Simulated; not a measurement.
**Cost against accuracy in the optics of TiTe2**

Aim: to see which settings the spectrum of TiTe2 depends on, and what each costs.

Calculated with an electronic-structure code; DFT, PBE, plane-wave PAW, default files, scalar-relativistic, independent-particle optical response without local fields.

### 1. Set-up

Symmetry: P-3m1, No. 164, trigonal system. The conventional cell has a = 3.777 Å, b = 3.777 Å, c = 6.498 Å, α = 90.00°, β = 90.00°, γ = 120.00°. Nearest to Te lie 3 Ti at 2.77 Å. Nearest to Ti lie 6 Te at 2.77 Å. Farther neighbours and most contacts between anions are not listed.

### 2. Spectrum

With the density converged, the vertical transitions are summed over the zone.

input.yaml reads:

```yaml
crystal:
  lattice:
    - [3.777, 0.0, 0.0]
    - [-1.8885, 3.2709779501, 0.0]
    - [0.0, 0.0, 6.498]
  atoms:
    - { symbol: Te, position: [0.3333333333, 0.6666666667, 0.7372] }
    - { symbol: Te, position: [0.6666666667, 0.3333333333, 0.2628] }
    - { symbol: Ti, position: [0.0, 0.0, 0.0] }
kpoints:
  mp_grid: { grid: [9, 9, 5] }
scf:
  occupations: { method: fermi_dirac, width: 0.05 }
hamiltonian:
  xc: pbe
  pseudopotentials: { kind: paw }
output:
  optics:
    e_range: [0, 20]
    de: 0.05
    sigma: 0.1
    drude_damping: 0.1
    nscf_kmesh: { grid: [12, 12, 5] }
    bands: { spectra_wanted_up_to: 20 }
```

On the command line:

```console
dft run input.yaml --threads 4 --pin off --max-ram 8192MiB --backend cpu --events-out ev --progress --plain --runs-dir out
```

Numbers of over 12 decimals in the logs are rounded to 6 here.

The log of the run:

```text
[...]
Crystal: 3 atoms, lattice volume = 80.279 Å³
Basis set: ecut = 420 eV, 1581 PW (Γ)
Bands: 27, of which v1, the nominal top of the filled ones, is band 22 counted from 1 (21 counted from 0)
[...]
Space group: P-3m1 (ITA 164), of the structure as read, at distance tolerance 4.3e-5 Å
k-points: 50 of 405
[...]
SCF 1 converged in 9 iterations: F = -16461.680787 eV  dr2 = 5.45e-12
[...]
SCF converged after 9 iterations
Free energy (F): -16461.680787 eV
[...]
Fermi energy:    10.273036 eV
[...]
(head of the table of spectra)
# intraband_term = drude
# n_periodic_directions = 3
# eps1_interband_at_0(xx yy zz xy xz yz) = 99.970974 99.970974 80.998080 -0.000000 0.000000 0.000000
# eps1_interband_at_0_completed(xx yy zz) = 100.021292 100.021292 81.048844
# k_sum = mesh_cells
# eps2_relative_error = 0.0005
# drude_weight_relative_error = 0.0054
# eps1_interband_at_0_relative_error = 0.0037
# f_sum_interband_n_eff(xx yy zz) = 30.770977 30.770977 31.090984
# f_sum_interband_n_eff_momentum_only(xx yy zz) = 16.678224 16.678224 16.957610
# fermi_ev = 10.302811
# fermi_mp_grid = 12 12 5
# fermi_mp_shift = 0 0 0
# occupation_method = fermi_dirac
# smearing_width_ev = 5e-2
# drude_damping_ev = 1e-1
# drude_plasma_energy_squared_ev2(xx yy zz xy xz yz) = 11.879598 11.879598 5.071090 -0.000000 0.000000 -0.000000
# drude_plasma_energy_ev(xx yy zz) = 3.446679 3.446679 2.251908
# f_sum_intraband_n_eff(xx yy zz) = 0.691658 0.691658 0.295251
# f_sum_n_eff(xx yy zz) = 31.462635 31.462635 31.386235 of n_electrons = 44.000000
```

Wall time 7.7 min (4 threads of Intel Xeon Platinum 8488C (Sapphire Rapids), shared host); peak memory 1.7 GiB; 31 min of CPU time.

This step gave:

* main peak of the optical conductivity above 1 eV, first axis: 7.272 eV
* centre of weight of the strongest loss peak in the window: 17.28 eV
* Drude plasma energy, first axis: 3.447 eV
* bands summed: 67
* spectra valid up to: 28.55 eV
* program's estimate of the k-sum error in Im epsilon: 0.05 %
* electrons in the f-sum: 31.46

The Im ε has structure finer than the step of the table below, so its rows give means over 1 eV, whole bins alone (the curve runs from 0.3 to 20 eV). Peaks (eV: height): E ∥ x or y 0.7: 49.9; E ∥ z 2.9: 17.4, 6.8: 8.19.

Im ε against photon energy; means over each step:

```
photon energy (eV)  E ∥ x or y  E ∥ z
                 1        35.1   10.4
                 2        11.3   10.7
                 3        10.8   15.8
                 4        9.79   11.1
                 5        5.82   7.46
                 6        3.37   5.82
                 7        6.36   7.55
                 8        6.04   4.75
                 9        3.70   3.90
                10        2.47   2.59
                11        1.69   1.86
                12        1.54   1.30
                13        1.07  0.830
                14       0.681  0.652
                15       0.447  0.428
                16       0.319  0.326
                17       0.241  0.235
                18       0.202  0.195
                19       0.182  0.173
```

### 3. Functional LDA

Another local or semilocal functional on the same cell shows how much of the result is the choice of functional.

This step: DFT, LDA, plane-wave PAW, default files, scalar-relativistic, independent-particle optical response without local fields.

Changes to input.yaml since step 2:

```diff
@@ -14,3 +14,3 @@
 hamiltonian:
-  xc: pbe
+  xc: lda
   pseudopotentials: { kind: paw }
```

The log of the run:

```text
[...]
Crystal: 3 atoms, lattice volume = 80.279 Å³
Basis set: ecut = 420 eV, 1581 PW (Γ)
Bands: 27, of which v1, the nominal top of the filled ones, is band 22 counted from 1 (21 counted from 0)
[...]
k-points: 50 of 405
[...]
SCF 1 converged in 9 iterations: F = -16106.822878 eV  dr2 = 1.99e-12
[...]
SCF converged after 9 iterations
Free energy (F): -16106.822878 eV
[...]
Fermi energy:    9.933216 eV
[...]
(head of the table of spectra)
# intraband_term = drude
# n_periodic_directions = 3
[...]
# eps1_interband_at_0_completed(xx yy zz) = 103.610151 103.610151 85.198731
# k_sum = mesh_cells
# eps2_relative_error = 0.0005
# drude_weight_relative_error = 0.0054
# eps1_interband_at_0_relative_error = 0.0037
# f_sum_interband_n_eff(xx yy zz) = 30.856997 30.856997 31.170594
# f_sum_interband_n_eff_momentum_only(xx yy zz) = 16.697755 16.697755 16.973003
# fermi_ev = 9.960884
# fermi_mp_grid = 12 12 5
# fermi_mp_shift = 0 0 0
# occupation_method = fermi_dirac
# smearing_width_ev = 5e-2
# drude_damping_ev = 1e-1
[...]
# drude_plasma_energy_ev(xx yy zz) = 3.460871 3.460871 2.284766
# f_sum_intraband_n_eff(xx yy zz) = 0.697366 0.697366 0.303930
# f_sum_n_eff(xx yy zz) = 31.554363 31.554363 31.474524 of n_electrons = 44.000000
```

It took 7.8 min on 4 threads; peak memory 1.7 GiB.

Numbers from this step:

| Property | Result |
| --- | --- |
| main peak of the optical conductivity above 1 eV, first axis | 7.251 eV |
| centre of weight of the strongest loss peak in the window | 17.24 eV |
| Drude plasma energy, first axis | 3.461 eV |
| spectra valid up to | 28.52 eV |
| electrons in the f-sum | 31.55 |

The Im ε, E ∥ x or y has structure finer than the step of the table below, so its rows give means over 0.5 eV, whole bins alone (the curve runs from 0.3 to 20 eV). Peaks (eV: height): base run 0.65: 49.9; functional LDA 0.65: 52.6.

The runs together, line E ∥ x or y. The Im ε, E ∥ x or y by photon energy; means over each step:

```
photon energy (eV)  base run  functional LDA
               1.0      38.3            38.5
               1.5      14.2            13.8
               2.0      12.1            12.9
               2.5      10.7            10.6
               3.0      11.2            10.9
               3.5      10.5            10.7
               4.0      9.63            9.60
               4.5      7.87            7.82
               5.0      5.72            5.88
               5.5      4.29            4.23
               6.0      2.99            3.04
               6.5      4.25            4.39
               7.0      6.65            6.60
               7.5      7.20            7.00
               8.0      6.18            5.91
               8.5      4.36            4.29
               9.0      3.67            3.64
               9.5      3.27            3.23
              10.0      2.42            2.37
              10.5      1.92            1.90
              11.0      1.66            1.65
              11.5      1.65            1.65
              12.0      1.59            1.61
              12.5      1.23            1.23
              13.0      1.06            1.06
              13.5     0.905           0.914
              14.0     0.669           0.675
              14.5     0.537           0.539
              15.0     0.445           0.445
              15.5     0.374           0.375
              16.0     0.319           0.319
              16.5     0.270           0.272
              17.0     0.239           0.240
              17.5     0.222           0.224
              18.0     0.201           0.202
              18.5     0.186           0.189
              19.0     0.185           0.188
              19.5     0.164           0.167
```

The conductivity's main peak above 1 eV goes from 7.27 to 7.25 eV, the Drude plasma energy along the first axis goes from 3.45 to 3.46 eV and the centre of weight of the strongest loss peak goes from 17.3 to 17.2 eV, at about the same cost.

### 4. Functional r2SCAN

The geometry of step 2 again, with the functional and the cutoff changed.

One rung up from the GGA: a meta-GGA.

This step: DFT, r2SCAN, plane-wave PAW, default files, scalar-relativistic, independent-particle optical response without local fields.

Changes to input.yaml since step 3:

```diff
@@ -14,3 +14,3 @@
 hamiltonian:
-  xc: lda
+  xc: r2scan
   pseudopotentials: { kind: paw }
```

Total energies of two functionals don't compare. The cutoff isn't typed and follows the default for these files.

The log of the run:

```text
[...]
Crystal: 3 atoms, lattice volume = 80.279 Å³
Basis set: ecut = 500 eV, 2027 PW (Γ), exchange–correlation on 120×120×192 points (64 copies of the dense FFT grid, shifted against one another)
Bands: 27, of which v1, the nominal top of the filled ones, is band 22 counted from 1 (21 counted from 0)
[...]
k-points: 50 of 405
[...]
SCF 1 converged in 12 iterations: F = -16496.491102 eV  dr2 = 1.19e-12
[...]
SCF converged after 12 iterations
Free energy (F): -16496.491102 eV
[...]
Fermi energy:    10.248475 eV
[...]
(head of the table of spectra)
# intraband_term = drude
# n_periodic_directions = 3
[...]
# eps1_interband_at_0_completed(xx yy zz) = 89.076171 89.076171 68.064601
# k_sum = mesh_cells
# eps2_relative_error = 0.0005
# drude_weight_relative_error = 0.0047
# eps1_interband_at_0_relative_error = 0.0037
# f_sum_interband_n_eff(xx yy zz) = 33.037668 33.037668 33.218131
# f_sum_interband_n_eff_momentum_only(xx yy zz) = 16.105040 16.105040 16.304735
# fermi_ev = 10.286435
# fermi_mp_grid = 12 12 5
# fermi_mp_shift = 0 0 0
# occupation_method = fermi_dirac
# smearing_width_ev = 5e-2
# drude_damping_ev = 1e-1
[...]
# drude_plasma_energy_ev(xx yy zz) = 3.213042 3.213042 2.088005
# f_sum_intraband_n_eff(xx yy zz) = 0.601066 0.601066 0.253836
# f_sum_n_eff(xx yy zz) = 33.638734 33.638734 33.471966 of n_electrons = 44.000000
```

Wall time 8.3 min (4 threads); peak memory 2 GiB; 33 min of CPU time.

This step gave:

* main peak of the optical conductivity above 1 eV, first axis: 8.654 eV
* Drude plasma energy, first axis: 3.213 eV
* bands summed: 68
* spectra valid up to: 30.49 eV
* electrons in the f-sum: 33.64

The Im ε, E ∥ x or y has structure finer than the step of the table below, so its rows give means over 0.5 eV, whole bins alone (the curve runs from 0.3 to 20 eV). Peaks (eV: height): base run 0.65: 49.9; functional r2SCAN 0.80: 38.7, 2.85: 12.9.

The runs together, line E ∥ x or y. The Im ε, E ∥ x or y by photon energy; means over each step:

| photon energy (eV) | base run | functional r2SCAN |
| --- | --- | --- |
| 1.0 | 38.3 | 34.7 |
| 1.5 | 14.2 | 19.7 |
| 2.0 | 12.1 | 8.98 |
| 2.5 | 10.7 | 10.1 |
| 3.0 | 11.2 | 11.9 |
| 3.5 | 10.5 | 9.95 |
| 4.0 | 9.63 | 9.90 |
| 4.5 | 7.87 | 8.21 |
| 5.0 | 5.72 | 5.83 |
| 5.5 | 4.29 | 4.42 |
| 6.0 | 2.99 | 3.05 |
| 6.5 | 4.25 | 2.58 |
| 7.0 | 6.65 | 3.72 |
| 7.5 | 7.20 | 5.70 |
| 8.0 | 6.18 | 6.69 |
| 8.5 | 4.36 | 6.42 |
| 9.0 | 3.67 | 4.76 |
| 9.5 | 3.27 | 3.66 |
| 10.0 | 2.42 | 3.57 |
| 10.5 | 1.92 | 2.60 |
| 11.0 | 1.66 | 2.10 |
| 11.5 | 1.65 | 1.75 |
| 12.0 | 1.59 | 1.68 |
| 12.5 | 1.23 | 1.65 |
| 13.0 | 1.06 | 1.34 |
| 13.5 | 0.905 | 1.13 |
| 14.0 | 0.669 | 0.991 |
| 14.5 | 0.537 | 0.721 |
| 15.0 | 0.445 | 0.603 |
| 15.5 | 0.374 | 0.498 |
| 16.0 | 0.319 | 0.424 |
| 16.5 | 0.270 | 0.361 |
| 17.0 | 0.239 | 0.311 |
| 17.5 | 0.222 | 0.262 |
| 18.0 | 0.201 | 0.236 |
| 18.5 | 0.186 | 0.222 |
| 19.0 | 0.185 | 0.200 |
| 19.5 | 0.164 | 0.185 |

The conductivity's main peak above 1 eV goes from 7.27 to 8.65 eV and the Drude plasma energy along the first axis goes from 3.45 to 3.21 eV, at about the same cost.

### 5. The ladder

Times are for 4 threads of Intel Xeon Platinum 8488C (Sapphire Rapids), shared host. Results by setting:

```csv
no.,run,"Drude plasma energy, first axis (eV)","main peak of the optical conductivity above 1 eV, first axis (eV)",time,memory (GiB)
1,spectrum,3.447,7.272,7.7 min,1.7
2,functional LDA,3.461,7.251,7.8 min,1.7
3,functional r2SCAN,3.213,8.654,8.3 min,2.0
```

### 6. Results

```json
{
  "main peak of the optical conductivity above 1 eV, first axis": "7.27 eV",
  "Drude plasma energy, first axis": "3.45 eV",
  "centre of weight of the strongest loss peak in the window, first axis": "17.3 eV"
}
```

The Drude plasma energy along the first axis moves most in “functional r2SCAN” (-7 %). It changes by under 1 % in “functional LDA”. Along x the bare Drude plasma energy is 3.4 eV; Re ε first rises through zero at 0.49 eV, far lower, because interband transitions screen the carriers. Im ε is 35 there, so the loss peak at that energy is weak. Across the runs of step 5 the Drude plasma energy, first axis runs from 3.21 eV (functional r2SCAN) to 3.46 eV (functional LDA). In the base run ε includes the program's bounded estimate of what the bands above those summed add. The carriers' damping of 0.1 eV is typed, not computed; at 0.8 eV the carriers give 5 % of Im ε along the first axis; the rest comes from the sum over bands, which at low energy also holds close bands and the noise of the mesh. Spin-orbit coupling is left out although heavy atoms are present. The Fermi-Dirac width of 0.05 eV acts as an electron temperature of 580 K in the carriers' term.

[Logs are printed without paths, hosts, clocks, repeated set-up lines and the standing remarks that a program may print on its own settings, such as how far it seeks lower states.]

[Hosts, paths, dates, database ids (printed as entryN), source tags and the programs' standing remarks are cut or masked in the printed files.]
